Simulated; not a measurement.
**IrO2 [001], rutile: pulling along c**

The c axis is held at a set length while the cell relaxes sideways. How do the lateral strain and the stress follow? The strained cell has c along the load; unstrained it is a = 4.4718 Å, b = 4.4718 Å, c = 3.1536 Å, α = 90.00°, β = 90.00°, γ = 90.00°, with 6 atoms.

Calculated with an electronic-structure code, PBEsol, PAW files of the set soft_1, cutoff 600 eV, Fermi–Dirac smearing 0.05 eV, k-mesh 10×10×14, no spin polarisation, no spin-orbit coupling.

Relaxed positions at 0 %:

```
atom       x       y       z
  Ir  0.0000  0.0000  0.0000
  Ir  0.5000  0.5000  0.5000
   O  0.3088  0.3088  0.0000
   O  0.1912  0.8088  0.5000
   O  0.6912  0.6912  0.0000
   O  0.8088  0.1912  0.5000
```

| ε_c (%) | a (Å) | c (Å) | ε_a (%) | σ (GPa, tension positive) |
| --- | --- | --- | --- | --- |
| −3 | 4.5236 | 3.0590 | 1.157 | −14.45 |
| −1 | 4.4882 | 3.1221 | 0.366 | −5.05 |
| 0 | 4.4718 | 3.1536 | 0.000 | −0.01 |
| 1 | 4.4566 | 3.1852 | −0.340 | 5.20 |
| 2 | 4.4423 | 3.2167 | −0.659 | 10.50 |
| 3 | 4.4290 | 3.2482 | −0.956 | 15.85 |

**Question.** Fit both responses and give the free strain and the stress at −2 %, a row left out above.

Least squares with y = y0 + y1 ε + y2 ε² (ε in %) gives ε_a = 0.001 + (−0.3522) ε + (0.0110) ε² and σ = 0.01 + (5.063) ε + (0.078) ε² GPa. The linear terms put the ratio of free to applied strain at −0.352 and the Young modulus at 506 GPa.

At −2 % the free strain comes out as 0.750 %. The run itself gives 0.753 %, so the estimate misses by 0.003 %, more than the largest misfit of the fitted rows (0.001 %).

The stress comes out as −9.81 GPa. The run itself gives −9.87 GPa, so the estimate misses by 0.06 GPa; the fitted rows themselves lie up to 0.07 GPa off the law.

The positive ε² term means that the crystal stiffens in tension.

Wall times in the study that this comes from, which may hold more runs than are used here (cell relaxation, PBEsol, IrO2, 6 atoms, k-mesh 10×10×14, cutoff 600 eV): 8 runs, 26 to 74 s each, on 4 threads of Arm Neoverse N1, shared host.

[Logs are printed without paths, hosts, clocks, repeated set-up lines and the standing remarks that a program may print on its own settings, such as how far it seeks lower states.]
